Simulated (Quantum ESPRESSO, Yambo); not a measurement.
# Diamond (Fd-3m, 2 atoms a cell): G0W0 with Yambo, start to end, part 3 of 3

How does a plane-wave GW calculation on Diamond (Fd-3m, 2 atoms a cell) run from the first input to the gap?

Quantum ESPRESSO 7.5 and Yambo 5.3.0; PBE and many-body steps on it, plane waves. Known limits of the many-body steps: not at the basis limit.

So far. Step 3 (Bands along the symmetry lines): The gap is 4.190 eV, −0.039 eV from the run before at this level. Step 4 (Empty states on the mesh, 10×10×10 mesh, 137 bands): On this mesh the gap is 4.229 eV.

### 6. Screening and self-energy, 10×10×10 mesh, 137 bands, screening to 353.7 eV

Now the one-shot GW correction: screening in the RPA, then the self-energy of the levels asked for.

This step: G0W0 on PBE, plane waves, norm-conserving pseudopotentials.

gw3.in reads:

```
HF_and_locXC
gw0
dyson
ppa
em1d
rim_cut
RandQpts= 1000000
RandGvec= 1 RL
EXXRLvcs= 74 Ry
VXCRLvcs= 296 Ry
Chimod= "HARTREE"
% BndsRnXp
 1 | 137 |
%
NGsBlkXp= 26 Ry
% LongDrXp
 1 | 1 | 1 |
%
% GbndRnge
 1 | 137 |
%
DysSolver= "n"
ExtendOut
PPAPntXp= 27.21138 eV
% QPkrange
 1 | 1 | 3 | 6 |
 28 | 28 | 3 | 6 |
%
```

Run with:

```bash
$ OMP_NUM_THREADS=1 mpirun -n 8 yambo -F gw3.in -J gw3 -C gw3 > gw3.log
```

Output:

```text
 Yambo, version 5.3.0

 [02] CORE Variables Setup
 =========================

  [... cell, symmetries and grids as in the set-up ...]

  [02.05] Energies & Occupations
  ==============================

  [X] === General ===
  [X] Electronic Temperature                        :  0.000000  0.000000 [eV K]
  [X] Bosonic    Temperature                        :  0.000000  0.000000 [eV K]
  [X] Finite Temperature mode                       : no
  [X] El. density                                   :  0.70524E+24 [cm-3]
  [X] Fermi Level                                   :  13.35851 [eV]

  [X] === Gaps and Widths ===
  [X] Conduction Band Min                           :  4.229215 [eV]
  [X] Valence Band Max                              :  0.000000 [eV]
  [X] Filled Bands                                  :   4
  [X] Empty Bands                                   :    5  137
  [X] Direct Gap                                    :  5.625542 [eV]
  [X] Direct Gap localized at k                     :  1
  [X] Indirect Gap                                  :  4.229215 [eV]
  [X] Indirect Gap between kpts                     :   1  28
  [X] Last valence band width                       :  8.133263 [eV]
  [X] 1st conduction band width                     :  5.284058 [eV]

 [03] Transferred momenta grid and indexing
 ==========================================

 IBZ Q-points                                      :   47
 BZ  Q-points                                      :  1000

 K/Q-points units:
 rlu = crystal or reduced units; cc = cartesian coordinates; iku = interal k-units

 Q [ 1]         [rlu]:  0.000000  0.000000  0.000000
 Q [ 2]         [rlu]: -0.96442E-17 -0.96442E-17  0.10000
 Q [ 3]         [rlu]: -0.20298E-16 -0.20298E-16  0.20000
 Q [ 4]         [rlu]:  0.52571E-17  0.52571E-17  0.30000
 Q [ 5]         [rlu]: -0.40596E-16 -0.40596E-16  0.40000
 Q [ 6]         [rlu]:  0.84430E-16  0.84430E-16 -0.50000
 Q [ 7]         [rlu]: -0.74957E-17  0.10000      0.10000
 Q [ 8]         [rlu]: -0.91396E-17  0.10000      0.20000
 Q [ 9]         [rlu]: -0.13734E-17  0.10000      0.30000
 Q [10]         [rlu]:  0.35031E-16  0.10000      0.40000
     [... 35 further rows ...]
 Q [46]         [rlu]:  0.200000  0.400000 -0.300000
 Q [47]         [rlu]:  0.200000 -0.500000 -0.300000

 [04] Coloumb potential Random Integration (RIM)
 ===============================================

  [04.01] RIM initialization
  ==========================

  * Diagonal components only detected *

  8 x (sBL volume)        :  0.025923 [a.u.]
  sBZ random points       :  1000000
  Points outside the sBZ  :   7999624
  RL volume               :  3.240325 [a.u.]
  Integrated volume       :  3.240478 [a.u.]

  [04.02] RIM integrals
  =====================

  Gamma point sphere radius             :  0.053684 [a.u.]
  Points outside the sphere             :   799635
  [Int_sBZ(q=0) 1/q^2]*(Vol_sBZ)^(-1/3) =:  7.763403
                                 should be <:  7.795600

  Summary of Coulomb integrals for non-metallic bands |Q|[au] RIM/Bare

  Q [1] 0.100000E-4 0.995870 * Q [2] 0.161462 1.064378
  Q [7] 0.186440 1.062849 * Q [15] 0.263666 1.025826
  Q [8] 0.309176 1.018699 * Q [3] 0.322924 1.016443
  Q [16] 0.372880 1.012926 * Q [14] 0.406337 1.010601
  Q [32] 0.416893 1.010058 * Q [9] 0.456683 1.008230
  Q [17] 0.484386 1.007395 * Q [4] 0.484386 1.007314
  Q [22] 0.527333 1.006251 * Q [33] 0.551498 1.005655
  Q [23] 0.559321 1.005501 * Q [13] 0.559321 1.005590
  Q [36] 0.589576 1.004946 * Q [10] 0.611285 1.004565
  Q [18] 0.618352 1.004460 * Q [5] 0.645848 1.004121
[...]
Q [35] 0.849275 1.002463 * Q [29] 0.849275 1.002335
  Q [38] 0.854376 1.002334 * Q [42] 0.889263 1.002144
  Q [26] 0.927528 1.002035 * Q [31] 0.932201 1.002157
  Q [43] 0.932201 1.002016 * Q [44] 0.950662 1.002091
  Q [46] 0.964276 1.001910 * Q [30] 0.968772 1.001792
  Q [47] 1.004011 1.001890

 [05] Dipoles
 ============

  [05.01] Setup: observables and procedures
  =========================================

 [06] Dynamic Dielectric Matrix (PPA)
 ====================================

 [SLK-Inversion]  Pools        :  2
 [SLK-Inversion]  BLACS grid   :  2  2

 [WR./gw3//ndb.pp]---------------------------------------------------------------
  Brillouin Zone Q/K grids (IBZ/BZ)                :    47  1000    47  1000
  RL vectors                                       :  1211 [WF]
  Coulomb cutoff potential                         : none
  Electronic Temperature                           :  0.000000 [K]
  Bosonic    Temperature                           :  0.000000 [K]
  PPA    diel. fun.  energies                      : Perdew, Burke & Ernzerhof(X)+Perdew, Burke & Ernzerhof(C)
  wavefunctions                                    : Perdew, Burke & Ernzerhof(X)+Perdew, Burke & Ernzerhof(C)
  Global Gauge                                     : length
  X matrix size                                    :  181
  X band range                                     :    1  137
  X e/h energy range                               : -1.000000 -1.000000 [eV]
  X Time ordering                                  : R
  X Hxc Kernel                                     : HARTREE
  X Drude frequency                                :  0.000000  0.000000
  X poles                                          :  100.0000 [o/o]
  RL vectors in the sum                            :  1211
  [r,Vnl] included                                 : yes
  Field direction                                  :  0.577350E-5  0.577350E-5  0.577350E-5
  BZ energy Double Grid                            : no
  BZ energy DbGd points                            : 0
  BZ Q point size factor                           : -1.000000
  X Optical Averaged directions                    : none

 [07] Local Exchange-Correlation + Non-Local Fock
 ================================================

 [VXC] Plane waves :   6615
 [EXS] Plane waves :   893

 QP @ state[ 1 ] K range:  1  1
 QP @ state[ 1 ] b range:   3   6
 QP @ state[ 2 ] K range:  28  28
 QP @ state[ 2 ] b range:   3   6

 [xc] Functional : Perdew, Burke & Ernzerhof(X)+Perdew, Burke & Ernzerhof(C)
 [xc] LIBXC used to calculate xc functional
  PP Number of Atomic Species                      :  1
  NLCC RL compoments                               :   6615
  PP Number of Atomic Species                      :  1
  NLCC RL compoments                               :   6615

 [xc] E_xc :  -3.558492 [Ha]
      E_xc :  -7.116984 [Ry]

  Local XC kind (lXC) : Perdew, Burke & Ernzerhof(X)+Perdew, Burke & Ernzerhof(C)
  Non-Local XC kind (nlXC) : Hartree-Fock

  Corrections @ K [1] :  [eV]
 <3|nlXC|3> = -19.20058  0.11441E-16 <3|lXC|3> = -16.96236  0.000000
 <4|nlXC|4> = -19.20058 -0.87361E-17 <4|lXC|4> = -16.96236  0.000000
 <5|nlXC|5> = -9.601876  0.31427E-17 <5|lXC|5> = -15.64308  0.000000
 <6|nlXC|6> = -9.601869  0.32683E-18 <6|lXC|6> = -15.64308  0.000000

  Corrections @ K [28] :  [eV]
 <3|nlXC|3> = -20.48115  0.12659E-16 <3|lXC|3> = -15.94937  0.000000
 <4|nlXC|4> = -20.48111 -0.65372E-17 <4|lXC|4> = -15.94937  0.18882E-15
 <5|nlXC|5> = -8.604842  0.29872E-18 <5|lXC|5> = -13.98435  0.94408E-16
 <6|nlXC|6> = -7.487469  0.49692E-18 <6|lXC|6> = -13.27776  0.23602E-16

 [08] Dyson equation: Newton solver
 ==================================

  [08.01] G0W0 (W PPA)
  ====================

  [  GW  ] Bands range     :    1  137
  [GW/PPA] G damping       :  0.100000 [eV]

  QP @ state[ 1 ] K range:  1  1
  QP @ state[ 1 ] b range:   3   6
  QP @ state[ 2 ] K range:  28  28
  QP @ state[ 2 ] b range:   3   6

   Sc/G bands                                       :    1  137
   Sc/G damping                                     :  0.100000 ev
   Sc bands terminator                              : no
   Sx RL components                                 :   893

   QP @ state[ 1 ] K range                          :  1  1
   QP @ state[ 1 ] b range                          :   3   6
   QP @ state[ 2 ] K range                          :  28  28
   QP @ state[ 2 ] b range                          :   3   6
   GF energies kind                                 : Perdew, Burke & Ernzerhof(X)+Perdew, Burke & Ernzerhof(C)
   GF WF`s kind                                     : Perdew, Burke & Ernzerhof(X)+Perdew, Burke & Ernzerhof(C)
   Xs energies kind                                 : Perdew, Burke & Ernzerhof(X)+Perdew, Burke & Ernzerhof(C)
   Xs WF`s kind                                     : Perdew, Burke & Ernzerhof(X)+Perdew, Burke & Ernzerhof(C)

 [11] Game Over & Game summary
```

Numbers from this step:

```
G0W0 gap on the points computed              : 5.524 eV
starting gap on the mesh                     : 4.229 eV
k of the valence top                         : 0, 0, 0
k of the conduction bottom                   : 0, 0.4, 0.4
least direct G0W0 gap on the computed points : 7.405 eV
Z at the valence top                         : 0.8300
Z at the conduction bottom                   : 0.8411
```

The gap on the mesh goes from 4.23 eV to 5.52 eV, a correction of +1.29 eV.

Limits: finite bands, cutoff and mesh. v1 is the top filled band, c1 the lowest empty one. The levels before and after the correction (eV, zero at the valence-band top of each column):

```tsv
	conduction bottom	valence top
Kohn-Sham	4.23	0.00
G0W0	5.52	0.00
```

```tsv
	level	energy (eV)
Kohn-Sham	Γ v2-v1	0.000
Kohn-Sham	Γ c1-c2	5.626
Kohn-Sham	(0 0.4 0.4) v2-v1	-5.955
Kohn-Sham	(0 0.4 0.4) c1	4.229
Kohn-Sham	(0 0.4 0.4) c2	6.283
G0W0	Γ v2-v1	0.000
G0W0	Γ c1-c2	7.405
G0W0	(0 0.4 0.4) v2-v1	-6.314
G0W0	(0 0.4 0.4) c1	5.524
G0W0	(0 0.4 0.4) c2	7.571
```

### 7. Where the time went

Times are wall times on the hardware named with each run, good to a factor of about two.

```tsv
step	time	memory (GiB)
ground state	2.4 s	0.4
bands along the symmetry lines	1.6 s	0.05
empty states on the mesh	9.3 s	0.45
```

### 8. Results

```yaml
pbe_gap: 4.19 eV, indirect
g0w0_gap_on_the_mesh: 5.52 eV
g0w0_gap_over_the_zone_rigid_shift: 5.49 eV
gw_settings: 10×10×10 mesh, 137 bands, screening to 353.7 eV, Godby-Needs plasmon pole
known_limits: not at the basis limit
```

What this shows: G0W0 moves the gap on the mesh from 4.23 eV to 5.52 eV (+1.29 eV), with Z of 0.83 and 0.84 at the edges. The mesh misses the band edges by 0.04 eV in all; a rigid shift gives 5.49 eV for the zone. Only 2 of the mesh's irreducible points were corrected, so a valley elsewhere could overtake. The dearest step here is «screening and self-energy». Against experiment, by G0W0@PBE: the gap of 5.49 eV lies +0.02 eV from the measured 5.47 eV (kind not stated, quoted 2024); the gap of 5.49 eV lies −0.01 eV from the measured 5.5 eV (kind not stated, quoted 2019). The calculation has static nuclei and no excitons; a measured gap holds zero-point and thermal motion, which mostly lowers it. Bands and cutoff are finite, so the gap is not at the basis limit. The miss can reach some tenths of an eV and take either sign; the mesh is an error of its own. In the G0W0 run levels were corrected at 2 k points alone, so a gap called «on the mesh» is the least over those, and an edge elsewhere would be missed.

[Paths, hosts, dates, memory and timing lines, banners, echoed tables and standing remarks are left out of the program output.]

[Logs are printed without paths, hosts, clocks, repeated set-up lines and the standing remarks that a program may print on its own settings, such as how far it seeks lower states.]

[Runs of the session that timed out or met a known fault of the program may be left out.]

[Hosts, paths, dates, database ids (printed as entryN), source tags and the programs' standing remarks are cut or masked in the printed files.]
